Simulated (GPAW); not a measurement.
An input for GPAW 26.7.0 (NaCl (Fm-3m)):

```python
import json
import numpy as np
from gpaw.mpi import world
from gpaw.response.g0w0 import G0W0

gw = G0W0('full.gpw',
    filename='gw',
    kpts=[0],
    bands=(5, 9),
    ecut=350.0,
    integrate_gamma='WS',
    ppa=True,
    ecut_extrapolation=True)
gw.calculate()
res = {mode: {k: v for k, v in r.items() if k != 'sigma_eskwn'}
       for mode, r in gw.all_results.items()}

if world.rank == 0:
    with open('result.json', 'w') as f:
        json.dump(res, f, default=lambda x: x.tolist())
```

The database entry behind the starting cell differs from later determinations by our own check (an axis about 0.4 % short against later determinations), so it need not match the best structure at ambient conditions.

```sh
mpirun -n 12 gpaw python run.py
```

The stored states that it reads are on a 6×6×6 mesh. It takes space group Fm-3m (No. 225, cubic). Conventional cell: a = 5.620 Å, b = 5.620 Å, c = 5.620 Å, α = 90.00°, β = 90.00°, γ = 90.00°. Nearest to Na lie 6 Cl at 2.81 Å. Nearest to Cl lie 6 Na at 2.81 Å. Farther neighbours and most contacts between anions are not listed.

Q: Estimate wall time and host memory on 12 MPI ranks of Arm Neoverse V1, shared host.

It took 72 min; on shared hardware allow 36 min to 2.4 h. Peak host memory was 4.5 GiB.

The screening grows as filled bands × empty bands × pairs of k points, times the square of the screening basis for the matrix.

[Paths, hosts, dates, memory and timing lines, banners, echoed tables and standing remarks are left out of the program output.]

[Logs are printed without paths, hosts, clocks, repeated set-up lines and the standing remarks that a program may print on its own settings, such as how far it seeks lower states.]

[Runs of the session that timed out or met a known fault of the program may be left out.]

[Hosts, paths, dates, database ids (printed as entryN), source tags and the programs' standing remarks are cut or masked in the printed files.]
